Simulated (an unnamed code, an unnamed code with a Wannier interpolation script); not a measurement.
**Settings in Wannier-interpolated G0W0: GaS (P6_3/mmc)**

Wanted: errors and cost of interpolated bands of GaS (P6_3/mmc) under coarser or faulty settings.

Main program and level: unnamed code; maximally localised Wannier functions, LDA, plane waves, PAW.

Most raw output is cut from this account.

### 1. The starting structure

The structure is hexagonal, space group P6_3/mmc (No. 194). Conventional cell: a = 3.585 Å, b = 3.585 Å, c = 15.500 Å, α = 90.00°, β = 90.00°, γ = 120.00°. Nearest to Ga lie 3 S at 2.34 Å and 1 Ga at 2.48 Å. Nearest to S lie 3 Ga at 2.34 Å. Farther neighbours and most contacts between anions are not listed.

The cell and positions come from the Crystallography Open Database and are kept as given unless a step says otherwise. The default PAW set here is soft_2. Its files were made with PBE.

### 2. Wannier model on 12×12×4

Localised functions give a small Hamiltonian that interpolates between mesh points at no cost.

The input, input.yaml:

```yaml
crystal:
  lattice:
    - [3.585, 0.0, 0.0]
    - [-1.7925, 3.1047010726, 0.0]
    - [0.0, 0.0, 15.5]
  atoms:
    - { symbol: Ga, position: [0.3333333333, 0.6666666667, 0.17] }
    - { symbol: Ga, position: [0.6666666667, 0.3333333333, 0.67] }
    - { symbol: Ga, position: [0.3333333333, 0.6666666667, 0.33] }
    - { symbol: Ga, position: [0.6666666667, 0.3333333333, 0.83] }
    - { symbol: S, position: [0.3333333333, 0.6666666667, 0.6] }
    - { symbol: S, position: [0.6666666667, 0.3333333333, 0.1] }
    - { symbol: S, position: [0.3333333333, 0.6666666667, 0.9] }
    - { symbol: S, position: [0.6666666667, 0.3333333333, 0.4] }
kpoints:
  mp_grid: { grid: [6, 6, 2] }
hamiltonian:
  xc: lda
scf:
  occupations: { method: fixed }
  n_extra_bands: 91
output:
  wannier:
    kmesh: [12, 12, 4]
    projections:
      - { species: Ga, l: s, shell: 4 }
      - { species: Ga, l: p, shell: 4 }
      - { species: S, l: p, shell: 3 }
    minimise: true
    write_hr: true
    seedname: w
    conv_tol: 1.0e-07
    max_iter: 4000
    disentanglement:
      window: [-1.71, 16.25]
      frozen_window: [-1.71, 10.5]
      conv_tol: 1.0e-08
```

Launch:

```
dft run input.yaml --threads 2 --pin off --max-ram 92160MiB --backend cuda --events-out ev --progress --plain --runs-dir out --devices 1 --max-vram 13GiB  # rebuilt from the run's record
```

The job ended after 31 s (1 × NVIDIA H100 80GB HBM3 (shared by 6 runs) with 2 threads of AMD EPYC 7R13 (Zen 3), shared host; peak memory 2.3 GiB).

This step gave:

```
gauge-invariant spread     : 77.72 Å²
diagonal spread            : 0.6380 Å²
off-diagonal spread        : 8.811 Å²
total spread               : 87.17 Å²
least projectability       : 0.1300
localisation steps         : 34
disentanglement steps      : 246
r.m.s. interpolation error : 0.001074 eV
r.m.s. error near the gap  : 0.001313 eV
```

Near the gap the model misses directly solved bands by 1.3 meV r.m.s. and by 12 meV at most in the window tested. This tests the starting bands, not the corrections carried with them.

### 3. Wannier model on 6×6×2

Edit input.yaml of step 2 so:

```diff
@@ -23,3 +23,3 @@
   wannier:
-    kmesh: [12, 12, 4]
+    kmesh: [6, 6, 2]
     projections:
```

Elapsed: 19 s, on 1 × NVIDIA H100 80GB HBM3 (shared by 6 runs) with 2 threads; peak memory 1.1 GiB.

Numbers from this step:

| Item | Value |
| --- | --- |
| gauge-invariant spread | 65.55 Å² |
| diagonal spread | 0.5990 Å² |
| off-diagonal spread | 9.852 Å² |
| total spread | 76.00 Å² |
| least projectability | 0.1728 |
| localisation steps | 35 |
| disentanglement steps | 87 |
| r.m.s. interpolation error | 0.02099 eV |
| r.m.s. error near the gap | 0.02060 eV |

Near the gap the model misses directly solved bands by 20.6 meV r.m.s. and by 102 meV at most in the window tested. This tests the starting bands, not the corrections carried with them.

Frozen up to 4.40 eV; above it the model need not follow the bands. The electronic bands at the labelled points (eV, zero at the valence-band top; v1 is the highest filled band, c1 the lowest empty one):

| point | v4 | v3 | v2 | v1 | c1 | c2 | c3 | c4 |
| --- | --- | --- | --- | --- | --- | --- | --- | --- |
| Γ | -1.52 | -1.42 | -1.42 | 0.00 | 1.40 | 2.15 | 2.63 | 2.84 |
| halfway | -2.22 | -2.04 | -1.05 | -0.63 | 2.14 | 2.56 | 2.62 | 2.64 |
| M | -2.60 | -2.38 | -2.26 | -1.68 | 1.43 | 1.46 | 1.93 | 2.19 |
| halfway | -2.68 | -2.22 | -2.18 | -1.66 | 2.14 | 2.14 | 2.32 | 2.90 |
| K | -2.38 | -2.38 | -2.00 | -2.00 | 1.64 | 2.20 | 3.00 | 3.00 |
| halfway | -2.68 | -2.32 | -0.98 | -0.79 | 2.83 | 2.96 | 3.09 | 3.20 |
| Γ | -1.52 | -1.42 | -1.42 | 0.00 | 1.40 | 2.15 | 2.63 | 2.84 |
| halfway | -1.43 | -1.43 | -1.30 | -0.26 | 1.58 | 2.09 | 2.65 | 2.80 |
| A | -1.46 | -1.46 | -0.78 | -0.78 | 1.89 | 1.89 | 2.72 | 2.72 |
| halfway | -2.10 | -2.10 | -0.77 | -0.77 | 2.30 | 2.30 | 2.64 | 2.64 |
| L | -2.60 | -2.60 | -1.97 | -1.97 | 1.63 | 1.63 | 1.86 | 1.86 |
| halfway | -2.43 | -2.43 | -1.86 | -1.86 | 2.14 | 2.14 | 2.57 | 2.57 |
| H | -2.58 | -2.58 | -1.86 | -1.86 | 1.88 | 1.88 | 2.89 | 2.89 |
| halfway | -2.74 | -2.74 | -0.84 | -0.84 | 2.94 | 2.94 | 3.11 | 3.11 |
| A | -1.46 | -1.46 | -0.78 | -0.78 | 1.89 | 1.89 | 2.72 | 2.72 |
| jump to L | -2.60 | -2.60 | -1.97 | -1.97 | 1.63 | 1.63 | 1.86 | 1.86 |
| halfway | -2.61 | -2.44 | -2.18 | -1.76 | 1.46 | 1.60 | 1.84 | 2.09 |
| M | -2.60 | -2.38 | -2.26 | -1.68 | 1.43 | 1.46 | 1.93 | 2.19 |
| jump to H | -2.58 | -2.58 | -1.86 | -1.86 | 1.88 | 1.88 | 2.89 | 2.89 |
| halfway | -2.49 | -2.49 | -1.92 | -1.92 | 1.70 | 2.10 | 2.94 | 2.94 |
| K | -2.38 | -2.38 | -2.00 | -2.00 | 1.64 | 2.20 | 3.00 | 3.00 |

The same for Kohn-Sham, solved directly:

| point | v4 | v3 | v2 | v1 | c1 | c2 | c3 | c4 |
| --- | --- | --- | --- | --- | --- | --- | --- | --- |
| Γ | -1.52 | -1.42 | -1.42 | 0.00 | 1.40 | 2.15 | 2.63 | 2.84 |
| M | -2.60 | -2.38 | -2.26 | -1.68 | 1.43 | 1.46 | 1.93 | 2.19 |
| K | -2.38 | -2.38 | -2.00 | -2.00 | 1.64 | 2.20 | 3.00 | 3.00 |
| Γ | -1.52 | -1.42 | -1.42 | 0.00 | 1.40 | 2.15 | 2.63 | 2.84 |
| A | -1.45 | -1.45 | -0.78 | -0.78 | 1.89 | 1.89 | 2.72 | 2.72 |
| L | -2.60 | -2.60 | -1.97 | -1.97 | 1.63 | 1.63 | 1.86 | 1.86 |
| H | -2.58 | -2.58 | -1.86 | -1.86 | 1.88 | 1.88 | 2.89 | 2.89 |
| A | -1.45 | -1.45 | -0.78 | -0.78 | 1.89 | 1.89 | 2.72 | 2.72 |
| L | -2.60 | -2.60 | -1.97 | -1.97 | 1.63 | 1.63 | 1.86 | 1.86 |
| M | -2.60 | -2.38 | -2.26 | -1.68 | 1.43 | 1.46 | 1.93 | 2.19 |
| H | -2.58 | -2.58 | -1.86 | -1.86 | 1.88 | 1.88 | 2.89 | 2.89 |
| K | -2.38 | -2.38 | -2.00 | -2.00 | 1.64 | 2.20 | 3.00 | 3.00 |

### 4. A faulty Wannier input

Edit input.yaml of step 3 so:

```diff
@@ -33,5 +33,2 @@
     max_iter: 4000
-    disentanglement:
-      window: [-1.71, 16.25]
-      frozen_window: [-1.71, 10.5]
-      conv_tol: 1.0e-08
+    disentanglement: { window: [-1.71, 16.25] }
```

Run time: 17 s. Hardware: 1 × NVIDIA H100 80GB HBM3 (shared by 6 runs) with 2 threads; peak memory 1.1 GiB.

This step gave:

| Item | Value |
| --- | --- |
| gauge-invariant spread | 61.43 Å² |
| diagonal spread | 0.5686 Å² |
| off-diagonal spread | 8.573 Å² |
| total spread | 70.58 Å² |
| least projectability | 0.1705 |
| localisation steps | 32 |
| disentanglement steps | 211 |
| r.m.s. interpolation error | 0.08366 eV |
| r.m.s. error near the gap | 0.1126 eV |

No frozen window. Electronic bands along the path, in eV, zero at the valence-band top; v1 is the highest filled band, c1 the lowest empty one:

| point | v4 | v3 | v2 | v1 | c1 | c2 | c3 | c4 |
| --- | --- | --- | --- | --- | --- | --- | --- | --- |
| Γ | -1.42 | -1.42 | -1.37 | 0.06 | 1.47 | 2.15 | 2.65 | 2.85 |
| halfway | -2.21 | -2.03 | -0.87 | -0.51 | 2.17 | 2.60 | 2.65 | 2.67 |
| M | -2.60 | -2.38 | -2.03 | -1.38 | 1.47 | 1.47 | 2.01 | 2.19 |
| halfway | -2.69 | -2.22 | -1.96 | -1.40 | 2.16 | 2.19 | 2.30 | 2.95 |
| K | -2.38 | -2.38 | -1.76 | -1.76 | 1.64 | 2.24 | 3.00 | 3.00 |
| halfway | -2.67 | -2.31 | -0.89 | -0.64 | 2.84 | 2.97 | 3.14 | 3.20 |
| Γ | -1.42 | -1.42 | -1.37 | 0.06 | 1.47 | 2.15 | 2.65 | 2.85 |
| halfway | -1.43 | -1.43 | -1.15 | -0.17 | 1.63 | 2.09 | 2.67 | 2.81 |
| A | -1.45 | -1.45 | -0.66 | -0.66 | 1.91 | 1.91 | 2.73 | 2.73 |
| halfway | -2.10 | -2.10 | -0.62 | -0.62 | 2.34 | 2.34 | 2.68 | 2.68 |
| L | -2.59 | -2.59 | -1.71 | -1.71 | 1.65 | 1.65 | 1.91 | 1.91 |
| halfway | -2.42 | -2.42 | -1.62 | -1.62 | 2.17 | 2.17 | 2.63 | 2.63 |
| H | -2.55 | -2.55 | -1.64 | -1.64 | 1.89 | 1.89 | 2.91 | 2.91 |
| halfway | -2.73 | -2.73 | -0.70 | -0.70 | 2.96 | 2.96 | 3.13 | 3.13 |
| A | -1.45 | -1.45 | -0.66 | -0.66 | 1.91 | 1.91 | 2.73 | 2.73 |
| jump to L | -2.59 | -2.59 | -1.71 | -1.71 | 1.65 | 1.65 | 1.91 | 1.91 |
| halfway | -2.61 | -2.44 | -1.94 | -1.48 | 1.47 | 1.65 | 1.89 | 2.11 |
| M | -2.60 | -2.38 | -2.03 | -1.38 | 1.47 | 1.47 | 2.01 | 2.19 |
| jump to H | -2.55 | -2.55 | -1.64 | -1.64 | 1.89 | 1.89 | 2.91 | 2.91 |
| halfway | -2.46 | -2.46 | -1.70 | -1.70 | 1.71 | 2.13 | 2.96 | 2.96 |
| K | -2.38 | -2.38 | -1.76 | -1.76 | 1.64 | 2.24 | 3.00 | 3.00 |

The same for Kohn-Sham, solved directly:

(Unchanged from step 3.)

The fault put into this input: nothing frozen.

### 5. G0W0: 6×6×2 mesh, 719 empty bands, screening to 150 eV

Now the one-shot GW correction: screening in the RPA, then the self-energy of the levels asked for.

This step: G0W0 on LDA, plane waves, PAW.

input.yaml, the sections that differ from step 4:

```yaml
scf:
  occupations: { method: fixed }
gw:
  n_empty_bands: 719
  ecut_chi: 150.0
  qp_bands: [v14, c8]
  screening: { model: contour_deformation }
# crystal, kpoints, hamiltonian: as in step 4
# output: removed
```

Elapsed: 3.4 min, on 1 × NVIDIA H100 80GB HBM3 (shared by 6 runs) with 2 threads; peak memory 2.4 GiB.

The G0W0 gap on the mesh is 2.373 eV.

### 6. G0W0: 3×3×1 mesh, 719 empty bands, screening to 150 eV

Edit input.yaml of step 5 so:

```diff
@@ -15,3 +15,3 @@
 kpoints:
-  mp_grid: { grid: [6, 6, 2] }
+  mp_grid: { grid: [3, 3, 1] }
 hamiltonian:
```

Run time: 9.6 s. Hardware: 1 × NVIDIA H100 80GB HBM3 (shared by 6 runs) with 2 threads; peak memory 1.5 GiB; 10 s of CPU time.

The G0W0 gap on the mesh is 2.382 eV.

### 7. G0W0: 6×6×2 mesh, 334 empty bands, screening to 90 eV, plasmon pole

Edit input.yaml of step 6 so:

```diff
@@ -15,3 +15,3 @@
 kpoints:
-  mp_grid: { grid: [3, 3, 1] }
+  mp_grid: { grid: [6, 6, 2] }
 hamiltonian:
@@ -21,5 +21,5 @@
 gw:
-  n_empty_bands: 719
-  ecut_chi: 150.0
+  n_empty_bands: 334
+  ecut_chi: 90
   qp_bands: [v14, c8]
-  screening: { model: contour_deformation }
+  screening: { model: godby_needs }
```

It took 2.3 min on 1 × NVIDIA H100 80GB HBM3 (shared by 6 runs) with 2 threads; peak memory 2.8 GiB.

The G0W0 gap on the mesh is 2.256 eV.

### 8. Interpolated results

Times are wall times on 1 × NVIDIA H100 80GB HBM3 (shared by 6 runs) with 2 threads of AMD EPYC 7R13 (Zen 3), shared host, good to a factor of about two.

| GW mesh | empty bands | cutoff (eV) | frequency | gap on mesh (eV) | gap over zone (eV) | direct gap (eV) | valence width (eV) | GW time |
| --- | --- | --- | --- | --- | --- | --- | --- | --- |
| 6×6×2 | 719 | 150 | contour deformation | 2.373 | 2.373 | 2.606 | 7.628 | 3.4 min |
| 3×3×1 | 719 | 150 | contour deformation | 2.382 | 2.287 | 2.538 | 7.711 | 9.6 s |
| 6×6×2 | 334 | 90 | plasmon pole | 2.256 | 2.256 | 2.636 | 7.839 | 2.3 min |

### 9. Results

* 6×6×2 mesh, 719 empty bands, screening to 150 eV: 2.37 eV
* 3×3×1 mesh, 719 empty bands, screening to 150 eV: 2.29 eV
* 6×6×2 mesh, 334 empty bands, screening to 90 eV, plasmon pole: 2.26 eV

In words: The largest change, −0.12 eV in the gap over the zone, comes with 6×6×2 mesh, 334 empty bands, screening to 90 eV, plasmon pole. The first run is a reference, not a converged one, and where a row moves several settings no single cause can be named. Rows on another GW mesh add that mesh's corrections to the bands of the one model. Coarser Wannier mesh (6×6×2): the miss near the gap goes from 1 (the model on 12×12×4) to 21 meV and the total spread from 87.2 to 76.0 Å². Nothing frozen (6×6×2): the miss near the gap goes from 21 (the model on 6×6×2) to 113 meV and the total spread from 76.0 to 70.6 Å². With 3×3×1 mesh, 719 empty bands, screening to 150 eV the gap over the zone moves by −0.09 eV and that on the mesh by +0.01 eV. With 6×6×2 mesh, 334 empty bands, screening to 90 eV, plasmon pole the gap over the zone moves by −0.12 eV and that on the mesh by −0.12 eV. Gaps over the zone and on the mesh differ where an edge lies off the mesh, or where a GW run starts from another density: the starting gap over the zone is 1.400 eV, on the GW meshes it is 1.400 eV and 1.375 eV. The many-body steps are scalar-relativistic: spin-orbit coupling is not in them.

[Paths, hosts, dates, memory and timing lines, banners, echoed tables and standing remarks are left out of the program output.]

[Logs are printed without paths, hosts, clocks, repeated set-up lines and the standing remarks that a program may print on its own settings, such as how far it seeks lower states.]

[Runs of the session that timed out or met a known fault of the program may be left out.]

[Hosts, paths, dates, database ids (printed as entryN), source tags and the programs' standing remarks are cut or masked in the printed files.]
